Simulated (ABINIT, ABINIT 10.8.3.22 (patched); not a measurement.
# LiF (Griceite): making up for missing bands

Wanted: gap and time of LiF (Griceite) with truncated and completed band sums.

Method: PBE and many-body steps on it, plane waves, in ABINIT 10.8.3.22 (patched build).

## Step 1: Set-up

The structure is cubic, space group Fm-3m (No. 225). The conventional cell has a = 4.028 Å, b = 4.028 Å, c = 4.028 Å, α = 90.00°, β = 90.00°, γ = 90.00°. Li has 6 F at 2.01 Å nearest. F has 6 Li at 2.01 Å nearest. Farther neighbours and most contacts between anions are not listed.

Structure file:

```cif
data_structure
_symmetry_space_group_name_H-M 'P 1'
_symmetry_Int_Tables_number 1
_cell_length_a 2.8482
_cell_length_b 2.8482
_cell_length_c 2.8482
_cell_angle_alpha 60.000
_cell_angle_beta 60.000
_cell_angle_gamma 60.000
_cell_volume 16.34
loop_
_atom_site_label
_atom_site_type_symbol
_atom_site_fract_x
_atom_site_fract_y
_atom_site_fract_z
_atom_site_occupancy
Li1 Li 0.00000 0.00000 0.00000 1
F2 F 0.50000 0.50000 0.50000 1
```

The cell and positions come from the Crystallography Open Database and are kept as given unless a step says otherwise.

## Step 2: Empty states on the mesh, 6×6×6 mesh, 31 bands

This step: ABINIT 10.8.3.22 (patched build); DFT, PBE, plane waves, norm-conserving pseudopotentials.

The sums over transitions need many empty states on a uniform mesh; this step solves for them.

File run.abi:

```
acell 3*1.0 Angstrom
rprim 
  0.000000000000 2.014000000000 2.014000000000
  2.014000000000 0.000000000000 2.014000000000
  2.014000000000 2.014000000000 -0.000000000000
ntypat 2
znucl 3 9
natom 2
typat 1 2
xred 
  0.000000000000 0.000000000000 0.000000000000
  0.500000000000 0.500000000000 0.500000000000
pp_dirpath "pseudos"
pseudos "Li.upf, F.upf"
ecut 36
ngkpt 6 6 6
nshiftk 1
shiftk 0 0 0
kptopt 1
chksymbreak 0
iscf -2
irdden 1
istwfk *1
nband 31
nbdbuf 4
tolwfr 1e-09
nstep 60
prtvol 0
indata_prefix "in"
outdata_prefix "out"
tmpdata_prefix "tmp"
```

Run with:

```
> abinit run.abi > log
```

Numbers of over 12 decimals in the logs are rounded to 6 here.

The program printed:

```text
.Version 10.8.3.22 of ABINIT. v10.8.2 released Aug 2026.

 Symmetries : space group Fm -3 m (#225); Bravais cF (face-center cubic)
[... echo of the input left out ...]
== DATASET  1 ==================================================================
-   mpi_nproc: 1, omp_nthreads: -1 (-1 if OMP is not activated)

--- !DatasetInfo
iteration_state: {dtset: 1, }
dimensions: {natom: 2, nkpt: 16, mband: 31, nsppol: 1, nspinor: 1, nspden: 1, mpw: 1158, }
cutoff_energies: {ecut:  36.0, pawecutdg:  -1.0, }
[...]
0.84586    0.86111    0.86111    0.86111    0.97033    1.12463    1.12463    1.61553
   1.61553    1.61553    1.75393    2.35594    2.35594    2.35594    2.44402    2.48660
   2.48660    2.51797    2.51797    2.51797    2.52306    2.52306    2.52306
 prteigrs : prtvol=0 or 1, do not print more k-points.

== END DATASET(S) ==============================================================
================================================================================

 -outvars: echo values of variables after computation  --------
            nband          31
             nkpt          16
          spgroup         225
 [... the other variables as echoed above ...]

 Calculation completed.
```

Elapsed: 7.3 s, on 1 MPI rank of Arm Neoverse V1, shared host; peak memory 0.06 GiB.

Numbers from this step:

| Property | Result |
| --- | --- |
| gap | 9.114 eV |
| k of the valence top | 0, 0, 0 |
| k of the conduction bottom | 0, 0, 0 |
| least direct gap | 9.114 eV |
| k points computed | 16 |
| lowest point of the top converged band, above the valence top | 64.4722 eV |

On this mesh the gap is 9.114 eV.

The density comes from a self-consistent run that is not shown.

## Step 3: Screening, 6×6×6 mesh, 27 bands, screening to 152.4 eV

The RPA dielectric matrix is built and inverted for each q.

This step: RPA screening on PBE, plane waves, norm-conserving pseudopotentials.

Changes to run.abi since step 2:

```diff
@@ -20,10 +20,11 @@
 chksymbreak 0
-iscf -2
-irdden 1
 istwfk *1
-nband 31
-nbdbuf 4
-tolwfr 1e-09
-nstep 60
-prtvol 0
+occopt 1
+irdwfk 1
+optdriver 3
+nband 27
+ecuteps 5.6
+inclvkb 2
+awtr 1
+symchi 1
 indata_prefix "in"
```

Run with:

```
> abinit run.abi > log
```

The program printed:

```text
.Version 10.8.3.22 of ABINIT. v10.8.2 released Aug 2026.

 Symmetries : space group Fm -3 m (#225); Bravais cF (face-center cubic)
[... echo of the input left out ...]
== DATASET  1 ==================================================================
-   mpi_nproc: 1, omp_nthreads: -1 (-1 if OMP is not activated)

--- !DatasetInfo
iteration_state: {dtset: 1, }
dimensions: {natom: 2, nkpt: 16, mband: 27, nsppol: 1, nspinor: 1, nspden: 1, mpw: 1158, }
cutoff_energies: {ecut:  36.0, pawecutdg:  -1.0, }
electrons: {nelect:   1.00000000E+01, charge:   0.00000000E+00, occopt:   1.00000000E+00, tsmear:   1.00000000E-02, }

 SCREENING: Calculation of the susceptibility and dielectric matrices

 Based on a program developped by R.W. Godby, V. Olevano, G. Onida, and L. Reining.
 Incorporated in ABINIT by V. Olevano, G.-M. Rignanese, and M. Torrent.
.Using double precision arithmetic ; gwpc =  8

[... cell and pseudopotentials left out ...]
--------------------------------------------------------------------------------

 ==== K-mesh for the wavefunctions ====
 Number of points in the irreducible wedge :    16
[... list of points left out ...]
 Together with 48 symmetry operations and time-reversal symmetry
 yields   216 points in the full Brillouin Zone.

 ==== Q-mesh for the screening function ====
 Number of points in the irreducible wedge :    16
[... list of points left out ...]
 Together with 48 symmetry operations and time-reversal symmetry
 yields   216 points in the full Brillouin Zone.

 setmesh: FFT mesh size selected  =    24x   24x   24
          total number of points  =        13824

 vcoul_init : cutoff-mode = AUXILIARY_FUNCTION
 q-points for optical limit:   1
     1)      0.000010    0.000020    0.000030

- screening: taking advantage of time-reversal symmetry
- Maximum band index for partially occupied states nbvw = 5
- Remaining bands to be divided among processors   nbcw = 22
- Number of bands treated by each node ~22

 Number of electrons calculated from density =   10.0000; Expected =   10.0000
 average of density, n =  0.090697
 r_s =    1.3807
 omega_plasma =   29.0505 [eV]

 calculating chi0 at frequencies [eV] :
  1    0.000000E+00    0.000000E+00
  2    0.000000E+00    2.905047E+01

--------------------------------------------------------------------------------
  q-point number  1        q = ( 0.000000, 0.000000, 0.000000) [r.l.u.]
--------------------------------------------------------------------------------
[... chi0 elements left out ...]
 For q-point:  0.000010 0.000020 0.000030
  dielectric constant =   1.9670
  dielectric constant without local fields =   2.0604

  Average fulfillment of the sum rule on Im[epsilon] for q-point    1 :     40.47  [%]
[... wings left out ...]
  q-point number  2        q = ( 0.166667, 0.000000, 0.000000) [r.l.u.]
--------------------------------------------------------------------------------
[... chi0 elements left out ...]
  Average fulfillment of the sum rule on Im[epsilon] for q-point    2 :     67.03  [%]

 [... 14 further q-points ...]
```

Run time: 26 s. Hardware: 1 MPI rank; peak memory 0.17 GiB.

This step gave:

* ε∞ with local fields, on this mesh, along the program's q direction: 1.967
* the same without local fields: 2.060
* plasma frequency: 29.05 eV
* plane waves in the screening matrix: 65

Local fields lower ε∞ by 5 %.

## Step 4: 27 bands

The self-energy is evaluated for the states that the input lists, and the levels follow from it, in one-shot runs by the linearised quasiparticle equation.

This step: G0W0 on PBE, plane waves, norm-conserving pseudopotentials.

Changes to run.abi since step 3:

```diff
@@ -23,8 +23,15 @@
 irdwfk 1
-optdriver 3
+optdriver 4
 nband 27
+gwcalctyp 0
+ecutsigx 36
+symsigma 1
+nkptgw 1
+kptgw 
+  0.0000000000 0.0000000000 0.0000000000
+bdgw 
+  3 9
 ecuteps 5.6
-inclvkb 2
-awtr 1
-symchi 1
+irdscr 1
+ppmodel 1
 indata_prefix "in"
```

Run with:

```
> abinit run.abi > log
```

The program printed:

```text
.Version 10.8.3.22 of ABINIT. v10.8.2 released Aug 2026.

 Symmetries : space group Fm -3 m (#225); Bravais cF (face-center cubic)
[... echo of the input left out ...]
== DATASET  1 ==================================================================
-   mpi_nproc: 1, omp_nthreads: -1 (-1 if OMP is not activated)

--- !DatasetInfo
iteration_state: {dtset: 1, }
dimensions: {natom: 2, nkpt: 16, mband: 27, nsppol: 1, nspinor: 1, nspden: 1, mpw: 1158, }
cutoff_energies: {ecut:  36.0, pawecutdg:  -1.0, }
electrons: {nelect:   1.00000000E+01, charge:   0.00000000E+00, occopt:   1.00000000E+00, tsmear:   1.00000000E-02, }

 SIGMA: Calculation of the GW corrections

 Based on a program developped by R.W. Godby, V. Olevano, G. Onida, and L. Reining.
 Incorporated in ABINIT by V. Olevano, G.-M. Rignanese, and M. Torrent.
.Using double precision arithmetic ; gwpc =  8

[... cell and pseudopotentials left out ...]
--------------------------------------------------------------------------------

 ==== K-mesh for the wavefunctions ====
 Number of points in the irreducible wedge :    16
[... list of points left out ...]
 Together with 48 symmetry operations and time-reversal symmetry
 yields   216 points in the full Brillouin Zone.

 ==== Q-mesh for screening function ====
 Number of points in the irreducible wedge :    16
[... list of points left out ...]
 Together with 48 symmetry operations and time-reversal symmetry
 yields   216 points in the full Brillouin Zone.

 vcoul_init : cutoff-mode = AUXILIARY_FUNCTION
 q-points for optical limit:   1
     1)      0.000010    0.000020    0.000030
 setmesh: FFT mesh size selected  =    30x   30x   30
          total number of points  =        27000

 Number of electrons calculated from density =   10.0000; Expected =   10.0000
 average of density, n =  0.090697
 r_s =    1.3807
 omega_plasma =   29.0505 [eV]

 === KS Band Gaps ===
  >>>> For spin  1
   Minimum direct gap =   9.1146 [eV], located at k-point      :   0.0000  0.0000  0.0000
   Fundamental gap    =   9.1146 [eV], Top of valence bands at :   0.0000  0.0000  0.0000
                                       Bottom of conduction at :   0.0000  0.0000  0.0000
 SIGMA fundamental parameters:
 PLASMON POLE MODEL  1
 number of plane-waves for SigmaX                 1139
 number of plane-waves for SigmaC and W             65
 number of plane-waves for wavefunctions          1139
 number of bands                                    27
 number of independent spin polarizations            1
 number of spinorial components                      1
 number of k-points in IBZ                          16
 number of q-points in IBZ                          16
 number of symmetry operations                      48
 number of k-points in BZ                          216
 number of q-points in BZ                          216
 number of frequencies for dSigma/dE                 9
 frequency step for dSigma/dE [eV]                0.25
 number of omega for Sigma on real axis              0
 max omega for Sigma on real axis  [eV]           0.00
 zcut for avoiding poles [eV]                     0.10

 EPSILON^-1 parameters (SCR file):
 dimension of the eps^-1 matrix on file             65
 dimension of the eps^-1 matrix used                65
 number of plane-waves for wavefunctions          1139
 number of bands                                    27
 number of q-points in IBZ                          16
 number of frequencies                               2
 number of real frequencies                          1
 number of imag frequencies                          1

 matrix elements of self-energy operator (all in [eV])

 Perturbative Calculation

--- !SelfEnergy_ee
iteration_state: {dtset: 1, }
kpoint     : [   0.000,    0.000,    0.000, ]
spin       : 1
KS_gap     :    9.115
QP_gap     :   13.193
Delta_QP_KS:    4.078
data: !SigmaeeData |
     Band     E0 <VxcDFT>   SigX SigC(E0)      Z dSigC/dE  Sig(E)    E-E0       E
        3  -0.974 -23.053 -30.724   4.847   0.831  -0.203 -25.400  -2.346  -3.320
        4  -0.974 -23.053 -30.724   4.847   0.831  -0.203 -25.400  -2.346  -3.320
        5  -0.974 -23.053 -30.724   4.847   0.831  -0.203 -25.400  -2.347  -3.320
        6   8.141 -11.451  -6.592  -2.921   0.894  -0.119  -9.719   1.731   9.872
        7  23.017 -10.011  -3.078  -3.747   0.885  -0.130  -7.193   2.818  25.835
        8  23.017 -10.011  -3.078  -3.747   0.885  -0.130  -7.193   2.818  25.835
        9  23.017 -10.011  -3.078  -3.747   0.885  -0.130  -7.193   2.818  25.835

== END DATASET(S) ==============================================================
================================================================================

 -outvars: echo values of variables after computation  --------
           etotal      0.0000000000E+00
            nband          27
             nkpt          16
          spgroup         225
 [... the other variables as echoed above ...]

 Calculation completed.
```

Run time: 2.8 s. Hardware: 1 MPI rank; peak memory 0.17 GiB.

Numbers from this step:

| Item | Value |
| --- | --- |
| G0W0 gap on the points computed | 13.19 eV |
| starting gap on the mesh | 9.114 eV |
| k of the valence top | 0, 0, 0 |
| k of the conduction bottom | 0, 0, 0 |
| Z at the valence top | 0.831 |
| Z at the conduction bottom | 0.894 |
| least direct G0W0 gap on the computed points | 13.19 eV |

The gap on the mesh goes from 9.11 eV to 13.19 eV, a correction of +4.08 eV.

## Step 5: Screening, 6×6×6 mesh, 13 bands, screening to 152.4 eV

This step: RPA screening on PBE, plane waves, norm-conserving pseudopotentials.

Changes to run.abi since step 4:

```diff
@@ -23,15 +23,8 @@
 irdwfk 1
-optdriver 4
-nband 27
-gwcalctyp 0
-ecutsigx 36
-symsigma 1
-nkptgw 1
-kptgw 
-  0.0000000000 0.0000000000 0.0000000000
-bdgw 
-  3 9
+optdriver 3
+nband 13
 ecuteps 5.6
-irdscr 1
-ppmodel 1
+inclvkb 2
+awtr 1
+symchi 1
 indata_prefix "in"
```

Run with:

```
> abinit run.abi > log
```

The program printed:

```text
.Version 10.8.3.22 of ABINIT. v10.8.2 released Aug 2026.

 Symmetries : space group Fm -3 m (#225); Bravais cF (face-center cubic)
[... echo of the input left out ...]
== DATASET  1 ==================================================================
-   mpi_nproc: 1, omp_nthreads: -1 (-1 if OMP is not activated)

--- !DatasetInfo
iteration_state: {dtset: 1, }
dimensions: {natom: 2, nkpt: 16, mband: 13, nsppol: 1, nspinor: 1, nspden: 1, mpw: 1158, }
cutoff_energies: {ecut:  36.0, pawecutdg:  -1.0, }
electrons: {nelect:   1.00000000E+01, charge:   0.00000000E+00, occopt:   1.00000000E+00, tsmear:   1.00000000E-02, }

 SCREENING: Calculation of the susceptibility and dielectric matrices

 Based on a program developped by R.W. Godby, V. Olevano, G. Onida, and L. Reining.
 Incorporated in ABINIT by V. Olevano, G.-M. Rignanese, and M. Torrent.
.Using double precision arithmetic ; gwpc =  8

[... cell and pseudopotentials left out ...]
--------------------------------------------------------------------------------

 ==== K-mesh for the wavefunctions ====
 Number of points in the irreducible wedge :    16
[... list of points left out ...]
 Together with 48 symmetry operations and time-reversal symmetry
 yields   216 points in the full Brillouin Zone.

 ==== Q-mesh for the screening function ====
 Number of points in the irreducible wedge :    16
[... list of points left out ...]
 Together with 48 symmetry operations and time-reversal symmetry
 yields   216 points in the full Brillouin Zone.

 setmesh: FFT mesh size selected  =    24x   24x   24
          total number of points  =        13824

 vcoul_init : cutoff-mode = AUXILIARY_FUNCTION
 q-points for optical limit:   1
     1)      0.000010    0.000020    0.000030

- screening: taking advantage of time-reversal symmetry
- Maximum band index for partially occupied states nbvw = 5
- Remaining bands to be divided among processors   nbcw = 8
- Number of bands treated by each node ~8

 Number of electrons calculated from density =   10.0000; Expected =   10.0000
 average of density, n =  0.090697
 r_s =    1.3807
 omega_plasma =   29.0505 [eV]

 calculating chi0 at frequencies [eV] :
  1    0.000000E+00    0.000000E+00
  2    0.000000E+00    2.905047E+01

--------------------------------------------------------------------------------
  q-point number  1        q = ( 0.000000, 0.000000, 0.000000) [r.l.u.]
--------------------------------------------------------------------------------
[... chi0 elements left out ...]
 For q-point:  0.000010 0.000020 0.000030
  dielectric constant =   1.9254
  dielectric constant without local fields =   1.9856

  Average fulfillment of the sum rule on Im[epsilon] for q-point    1 :     14.25  [%]
[... wings left out ...]
  q-point number  2        q = ( 0.166667, 0.000000, 0.000000) [r.l.u.]
--------------------------------------------------------------------------------
[... chi0 elements left out ...]
  Average fulfillment of the sum rule on Im[epsilon] for q-point    2 :     42.07  [%]

 [... 14 further q-points ...]
```

Run time: 10 s. Hardware: 1 MPI rank; peak memory 0.12 GiB.

Numbers from this step:

| Property | Result |
| --- | --- |
| ε∞ with local fields, on this mesh, along the program's q direction | 1.925 |
| the same without local fields | 1.986 |
| plasma frequency | 29.05 eV |
| plane waves in the screening matrix | 65 |

(Part 1 of 2 ends here.)

[Paths, hosts, dates, memory and timing lines, banners, echoed tables and standing remarks are left out of the program output.]

[Logs are printed without paths, hosts, clocks, repeated set-up lines and the standing remarks that a program may print on its own settings, such as how far it seeks lower states.]

[Runs of the session that timed out or met a known fault of the program may be left out.]

[Hosts, paths, dates, database ids (printed as entryN), source tags and the programs' standing remarks are cut or masked in the printed files.]

[G0W0 gaps are taken among the corrected bands and points alone; a level outside them can change the order at an edge.]

[Where the unnamed code stands beside ABINIT at settings called matched, ABINIT's density can come from a denser mesh and the files from another edition; pairs whose starting gaps differed by over 0.03 eV were left out, so agreement reads better than it is.]
